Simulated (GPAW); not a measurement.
# Calculated records

## Quasiparticle gap of AlP (P6_3mc) in GPAW

It takes space group P6_3mc (No. 186, hexagonal). Conventional cell: a = 3.863 Å, b = 3.863 Å, c = 6.341 Å, α = 90.00°, β = 90.00°, γ = 120.00°. Al has 4 P at 2.37 to 2.38 Å nearest. Nearest to P lie 4 Al at 2.37 to 2.38 Å. Farther neighbours are not listed.

```xyz
4
Lattice="3.8635 0.0000 0.0000 -1.9317 3.3459 0.0000 0.0000 0.0000 6.3414" Properties=species:S:1:pos:R:3 pbc="T T T"
Al    0.0000    2.2306    0.0004
Al    1.9317    1.1153    3.1712
P     0.0000    2.2306    2.3776
P     1.9317    1.1153    5.5483
```

| Item | Value |
| --- | --- |
| method | DFT, LDA, plane waves, PAW (and 1 further level or step) |
| program | GPAW 26.7.0 |
| settings of one run | cutoff 450 eV, GPAW PAW setups 1.2.1 data release, 3×3×2 k-mesh, nbands 386 |
| cost | 4 runs, 38 s in all on 4 MPI ranks of Arm Neoverse V2, shared host (the runs of this entry) |
| notes | The cell and positions are those that the Materials Project relaxed with its own functionals (PBE, PBE+U or r2SCAN), kept fixed. This is not the form that AlP usually takes at ambient conditions. Only 2 of the mesh’s irreducible points were corrected, so a valley elsewhere could overtake. Bands and cutoff are finite, so the gap is not at the basis limit. The miss can reach some tenths of an eV and take either sign; the mesh is an error of its own. The 3×3×2 mesh is coarse for this cell, which bears on the long-range parts of exchange and screening. |
| LDA gap | 1.80 eV, indirect |
| G0W0 gap on the mesh | 2.82 eV |
| G0W0 gap over the zone (rigid shift) | 2.53 eV |
| GW settings | 3×3×2 mesh, 175 bands, screening to 96 eV, Godby-Needs plasmon pole |
| known limits | not at the basis limit; coarse k mesh |

G0W0 moves the gap on the mesh from 2.09 eV to 2.82 eV (+0.73 eV), with Z of 0.77 and 0.80 at the edges. The mesh misses the band edges by 0.29 eV in all; a rigid shift gives 2.53 eV for the zone.

[Paths, hosts, dates, memory and timing lines, banners, echoed tables and standing remarks are left out of the program output.]

[Logs are printed without paths, hosts, clocks, repeated set-up lines and the standing remarks that a program may print on its own settings, such as how far it seeks lower states.]

[Runs of the session that timed out or met a known fault of the program may be left out.]

[Hosts, paths, dates, database ids (printed as entryN), source tags and the programs' standing remarks are cut or masked in the printed files.]
